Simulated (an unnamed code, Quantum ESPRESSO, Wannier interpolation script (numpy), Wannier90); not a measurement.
# Do two codes agree on the Hall response of Fe?, part 2 of 2

The same cell of Fe goes through two programs. Which numbers are robust?

unnamed code, and Quantum ESPRESSO with Wannier90; PBEsol, plane waves, spinors with spin–orbit coupling; Wannier interpolation.

So far. Step 4 (Sums over the zone): On the meshes from coarse to fine the spin Hall component z:xy at 300 K reads 131, 126 and 126 (hbar/e) S/cm. The last step changes it by under 1 %, so at the Fermi energy the sum has settled for this model. Step 5 (Self-consistent run, Quantum ESPRESSO): The run ends ferromagnetic, in the typed pattern.

**8. Wannier90**

Level of this step: PBEsol plane-wave DFT on spinors with spin-orbit coupling, PseudoDojo norm-conserving fully relativistic potentials; Wannier functions (Wannier90).

The subspace is chosen for smoothness across the zone with the frozen states kept; with no localisation steps the functions are the projections of the trial orbitals on that subspace.

File w.win:

```
num_wann = 18
num_bands = 38
exclude_bands = 1-8
dis_win_max = 69.79
dis_froz_max = 21.2
dis_num_iter = 100
dis_conv_tol = 1e-7
dis_mix_ratio = 0.8
num_iter = 0
conv_tol = 1e-6
conv_window = 4
num_print_cycles = 50
guiding_centres = true
spinors = true
spn_formatted = true
write_u_matrices = true
begin projections
f=0.000000,0.000000,0.000000:s;p;d
end projections
begin unit_cell_cart
ang
 -1.42016333 1.42016333 1.42016333
 1.42016333 -1.42016333 1.42016333
 1.42016333 1.42016333 -1.42016333
end unit_cell_cart
begin atoms_frac
Fe 0.00000000 0.00000000 0.00000000
end atoms_frac
mp_grid = 7 7 7
begin kpoints
 0.0000000000 0.0000000000 0.0000000000
 0.0000000000 0.0000000000 0.1428571429
 0.0000000000 0.0000000000 0.2857142857
 ... (the rest of the uniform mesh)
end kpoints
```

Started as:

```bash
$ OMP_NUM_THREADS=1 mpirun -n 4 wannier90.x w > wannier90.out
```

Output:

```text
[excerpt: banners, tables of k-points and intermediate centres left out]
                                    SYSTEM
                                    ------
                              Lattice Vectors (Ang)
                    a_1    -1.420163   1.420163   1.420163
                    a_2     1.420163  -1.420163   1.420163
                    a_3     1.420163   1.420163  -1.420163
                   Unit Cell Volume:      11.45710  (Ang^3)
                        Reciprocal-Space Vectors (Ang^-1)
                    b_1     0.000000   2.212135   2.212135
[...]
 All done: wannier90 exiting
```

Read from the output:

| Property | Result |
| --- | --- |
| gauge-invariant spread | 9.909 Å² |
| diagonal spread | 9.72e-6 Å² |
| off-diagonal spread | 8.171 Å² |
| total spread | 18.08 Å² |

Interpolated by postw90 (geninterp) along a path through the zone, the model misses the run's bands near the Fermi energy by 7.1 meV r.m.s. (54 meV at most).

**9. Sums over the zone**

The same sums are made on Wannier90's model.

A script takes Wannier90's subspace and gauge as they are, with no iterations of its own, and reads the exact spin matrices. Pairs of states closer than 0.02 eV are damped in the spin and orbital sums (the key broadening serves the optics alone). Meshes are rounded to multiples of the Wannier mesh, and the results are averaged over the point group, which imposes its zeros and equalities. The key l_leaves_out drops the listed p shells from the orbital operator. Vectors are given as (σ_yz, σ_zx, σ_xy). The axis is that of the majority spin, which the programs print as a positive magnetization (up less down electrons); the magnetic moment of electrons points against their spin, so papers that count along it give the other sign.

File berry.in:

```
seed = w
model = wannier90
reduce_mesh = true
fermi_energy = 18.19856
temperature = 300
threads = 4
electrons = 8
moments = 0.000 0.000 2.207
meshes = 49 49 49  105 105 105  154 154 154
outer_window = 9.52 69.79
frozen_window = 9.52 21.2
l_leaves_out = 2  # p shells of the metals
broadening = 0.05
plane = -0.5 -0.5 -0.0  1 0 0  0 1 0
plane_points = 61
node_window = 0.2
node_mesh = 14
```

Started as:

```bash
$ python berry.py berry.in
```

Output:

```text
Wannier interpolation of Berry-phase quantities

 bands 38, functions 18, k-points 343 (7 7 7), neighbours 12
 states in the outer window: 30 to 37; frozen: 10 to 12
 subspace: Omega_I = 9.9086 A^2 [...]; least singular value of the projections 2.33e-01; [...]; share on the trial orbitals 0.9852
 total spread 18.0796 A^2
   n      centre (A)                     spread (A^2)
   1    0.0000    0.0000    0.0000     1.6054
   2    0.0000    0.0000    0.0000     1.6344
   3    0.0000    0.0000    0.0000     1.5606
   4    0.0000    0.0000    0.0000     1.5856
   5    0.0000    0.0000    0.0000     1.5606
   6    0.0000    0.0000    0.0000     1.5856
[...]
sums are averaged over 16 operations of the point group (8 with time reversal)
 Fermi level of the model for 8 electrons at 300 K: 18.1964 eV (-2 meV from the typed one)
 model ready after 19 s

 anomalous Hall conductivity at the Fermi level (S/cm)
   mesh            T = 0: yz          zx          xy    |  T: yz          zx          xy       seconds   points summed
   49   49   49          0.0         0.0      -829.7  |         0.0         0.0      -733.5      33.1    117649
  105  105  105          0.0         0.0      -726.5  |         0.0         0.0      -717.6      28.1     98784
  154  154  154          0.0         0.0      -704.3  |         0.0         0.0      -709.8      80.5    286062
 mesh 49 49 49: spin Hall z:xy x:yz y:zx     128.8     574.2     562.6; orbital    2108.5    2101.3    2125.0; Nernst   0.000   0.000   0.002
 mesh 105 105 105: spin Hall z:xy x:yz y:zx     129.1     623.1     647.3; orbital    2100.8    2103.9    2104.1; Nernst   0.000   0.000   0.247
 mesh 154 154 154: spin Hall z:xy x:yz y:zx     124.7     601.5     603.4; orbital    2101.9    2105.3    2104.7; Nernst   0.000   0.000   0.120
 largest part removed by the averaging on the shifted mesh 49 49 49 (noise of model and mesh): ahc 21, shc 177, ohc 13

 at the Fermi level, T = 300 K: states below 8.000, density of states 0.993 /eV a cell
 anomalous Nernst conductivity yz zx xy (A/(m K)):     0.000     0.000     0.120
 plasma energies xx yy zz (eV):    6.461    6.461    6.443
 spin moment of the model (muB):    0.000    0.000    2.209
 orbital moment about the atoms (muB):   0.0000   0.0000   0.0561
 spin Hall conductivity ((hbar/e) S/cm); rows current, columns field
   x         0.0        0.0        0.0
             0.0        0.0      601.5
             0.0     -603.4        0.0
   y         0.0        0.0     -601.5
             0.0        0.0        0.0
           603.4        0.0        0.0
   z         0.0      124.7        0.0
          -124.7        0.0        0.0
             0.0        0.0        0.0
 orbital (atom-centred) Hall conductivity ((hbar/e) S/cm); rows current, columns field
   x         0.0        0.0        0.0
             0.0        0.0     2105.3
             0.0    -2104.7        0.0
   y         0.0        0.0    -2105.3
             0.0        0.0        0.0
          2104.7        0.0        0.0
   z         0.0     2101.9        0.0
         -2101.9        0.0        0.0
             0.0        0.0        0.0
[...]
curvature map on 61 x 61 points: largest |Omega| x y z (A^2)        2.1        2.1        6.4

 touching points of neighbouring bands within 0.2 eV: 22 found (6 s; the search isn't exhaustive)
    k (fractional)              lower band  E-EF (eV)  Chern number
  -0.2511   0.2511   0.4265        7       0.051 line or unresolved
   0.2511  -0.2511   0.4265        7       0.051 line or unresolved
  -0.4726  -0.4726   0.4726        6       0.093       +1
  -0.4434   0.4434   0.2583        7       0.122 line or unresolved
  -0.4311   0.4311   0.2532        7       0.072 line or unresolved
   0.4311  -0.4311   0.2532        7       0.072 line or unresolved
  -0.3958   0.3958  -0.2336        7      -0.111 line or unresolved
   0.3958  -0.3958  -0.2336        7      -0.111 line or unresolved
   0.2288   0.2288  -0.2288        9      -0.034 line or unresolved
  -0.2228   0.2228  -0.2513        9       0.024 line or unresolved
   0.2228  -0.2228  -0.2513        9       0.024 line or unresolved
   0.2642  -0.2642  -0.4627        7       0.183 line or unresolved
  -0.2642   0.2642  -0.4627        7       0.183 line or unresolved
  -0.2288  -0.2288   0.2288        9      -0.034 line or unresolved
  -0.2625   0.2625  -0.4563        7       0.165 line or unresolved
   0.2625  -0.2625  -0.4563        7       0.165 line or unresolved
  -0.2609   0.2609  -0.2219        9       0.076 line or unresolved
   0.2609  -0.2609  -0.2219        9       0.076 line or unresolved
   0.4127  -0.4127   0.2440        7      -0.017 line or unresolved
  -0.4127   0.4127   0.2440        7      -0.017 line or unresolved
  -0.4694   0.4694   0.2657        7       0.199 line or unresolved
   0.4694  -0.4694   0.2657        7       0.199 line or unresolved

 done after 171 s
```

It took 2.9 min on 4 threads; peak memory 0.49 GiB.

The model follows the run's bands within 1.5 eV of the Fermi energy to 7.1 meV r.m.s. and 54 meV at worst, inside the 50 and 400 meV that were set as limits.

On the meshes from coarse to fine the Hall conductivity along the spin axis at 300 K reads -733, -718 and -710 S/cm. The last step changes it by about 1 %, so at the Fermi energy the sum has settled for this model.

On the meshes from coarse to fine the spin Hall component z:xy at 300 K reads 129, 129 and 125 (hbar/e) S/cm. The last step changes it by about 4 %.

**10. The two chains compared**

Potentials: norm-conserving in the unnamed code, norm-conserving in Quantum ESPRESSO (the same PseudoDojo files). Cutoffs 980 and 1047.6 eV, self-consistent meshes 10×10×10 and 10×10×10, smearing 0.05 and 0.05 eV.

| quantity | unnamed code | Quantum ESPRESSO |
| --- | --- | --- |
| Hall conductivity along the spin axis (S/cm) | -704 | -710 |
| spin Hall conductivity ((hbar/e) S/cm) | 126 | 125 |
| miss along the path near the Fermi energy, r.m.s. (eV) | 0.006157 | 0.0071 |

The runs together. The anomalous Hall conductivity by shift of the Fermi energy, zero at the neutral filling:

| shift of the Fermi energy (eV) | unnamed code (S/cm) | Quantum ESPRESSO (S/cm) |
| --- | --- | --- |
| -1.50 | 497 | 446 |
| -1.40 | -10.5 | -224 |
| -1.35 | -232 | -303 |
| -1.25 | -547 | -559 |
| -1.20 | -761 | -792 |
| -1.10 | -1066 | -1036 |
| -1.00 | -945 | -950 |
| -0.95 | -1056 | -1008 |
| -0.85 | 25.2 | -14.3 |
| -0.75 | 410 | 409 |
| -0.70 | 370 | 358 |
| -0.60 | 47.7 | 11.2 |
| -0.55 | -55.3 | -90.9 |
| -0.45 | -307 | -344 |
| -0.35 | -605 | -664 |
| -0.30 | -681 | -697 |
| -0.20 | -659 | -639 |
| -0.10 | -681 | -666 |
| -0.05 | -698 | -693 |
| 0.00 | -704 | -710 |
| 0.05 | -709 | -711 |
| 0.10 | -658 | -660 |
| 0.20 | -622 | -610 |
| 0.30 | -681 | -677 |
| 0.35 | -666 | -688 |
| 0.45 | -474 | -368 |
| 0.55 | -426 | -413 |
| 0.60 | -416 | -412 |
| 0.70 | -400 | -392 |
| 0.75 | -387 | -381 |
| 0.85 | -386 | -386 |
| 0.95 | -385 | -389 |
| 1.00 | -395 | -396 |
| 1.10 | -402 | -407 |
| 1.20 | -412 | -420 |
| 1.25 | -422 | -428 |
| 1.35 | -459 | -459 |
| 1.40 | -480 | -471 |
| 1.50 | -360 | -387 |

**11. Size in conductance quanta**

The volume an atom is 11.46 Å³, and its cube root, d = 2.25 Å, serves as a length scale. One conductance quantum over that length gives (e²/h)/d = 3.874×10⁻⁵ S / 2.25×10⁻⁸ cm = 1722 S/cm. The computed -710 S/cm is -0.41 of that. For a sample with a resistivity of 50 μΩ cm (σ = 2×10⁴ S/cm, a value assumed for the example) the Hall angle would be -710/20000 = -3.5 %.

**12. Summary of results**

* Hall conductivity along the spin axis, the unnamed code: -704 S/cm
* Hall conductivity along the spin axis, Quantum ESPRESSO: -710 S/cm
* spin Hall conductivity, the unnamed code: 126 (hbar/e) S/cm
* spin Hall conductivity, Quantum ESPRESSO: 125 (hbar/e) S/cm

**Reading.** The Hall conductivities, -704 and -710, differ by 0.85 % of the larger, which lies inside the last mesh step of the sums (34), so no difference between the programs is shown. The spin Hall conductivities, 126 and 125, differ by 0.79 % of the larger, which lies inside the last mesh step of the sums (4.4), so no difference between the programs is shown. In doubt for the unnamed code: the spin Hall value (on the coarsest mesh the averaging over the point group removed a part that isn't small against it). A shift of the Fermi energy by ±0.1 eV moves the largest component of the unnamed-code model between -709 and -658 S/cm. Leaving out the off-diagonal position elements (the tight-binding limit) moves the Hall vector by 0.61 %. The Nernst value follows the slope of the Hall curve: the Mott formula on that slope gives 0.081 A/(m K) against 0.11 from the full integral. In doubt for Quantum ESPRESSO: the spin Hall value (on the coarsest mesh the averaging over the point group removed a part that isn't small against it). Over the scan the two curves (xy) lie furthest apart at a shift of -1.40 eV (-10.5 against -224), which is 20 % of the larger curve's peak. Both models are summed by one script on like meshes, so this tests the states and the Wannier functions, not the sum. The spin operators differ too: projected for the unnamed code, exact for Quantum ESPRESSO. postw90, at 0 K, on coarse meshes and at the typed Fermi energy, gives a Hall vector of (0, 0, -680) S/cm on 35×35×35 and a spin Hall component z:xy of 39.4 on 42×42×42; sums at 0 K on such meshes scatter, so these are rough checks. The self-consistent runs give net moments of 2.15 and 2.15 μB a cell. In the results only the spin Hall component with the spin along the moments is given; where spin–orbit splittings are small, it also hangs on the damping of close pairs (0.02 eV here). Only the intrinsic part is computed; wherever there are carriers, scattering adds side-jump and skew parts of either sign. The typed magnetic state was kept.

Computed beside measured (counted along the magnetisation):

| run | computed (S/cm) | measured | ratio |
| --- | --- | --- | --- |
| unnamed code | 704 | 1032 | 0.68 |
| Quantum ESPRESSO | 710 | 1032 | 0.69 |

How well it matches: The last run gives 0.69 of the measured value, the right size but not more. The cited paper computes 753 S/cm itself, close to the value here, so the miss is not peculiar to this run. The direction of the moments in the measurement isn't matched here. Measured values hold side-jump and skew-scattering parts, disorder and temperature, and differ between samples; the intrinsic part is sensitive to where the functional puts states near the Fermi energy.

[Logs and program files are shortened in this print: banners, set-up blocks, solver, clock and traceback lines can be left out without a mark of their own.]

[Logs are printed without paths, hosts, clocks, repeated set-up lines and the standing remarks that a program may print on its own settings, such as how far it seeks lower states.]

[Hosts, paths, dates, database ids (printed as entryN), source tags and the programs' standing remarks are cut or masked in the printed files.]

[Where a cell is said to come from a database of computed structures, the database is the Materials Project.]

[Lattice constants of own cells that a recipe calls measured were typed without a cited source.]

[This study's Quantum ESPRESSO runs used version 7.5.]
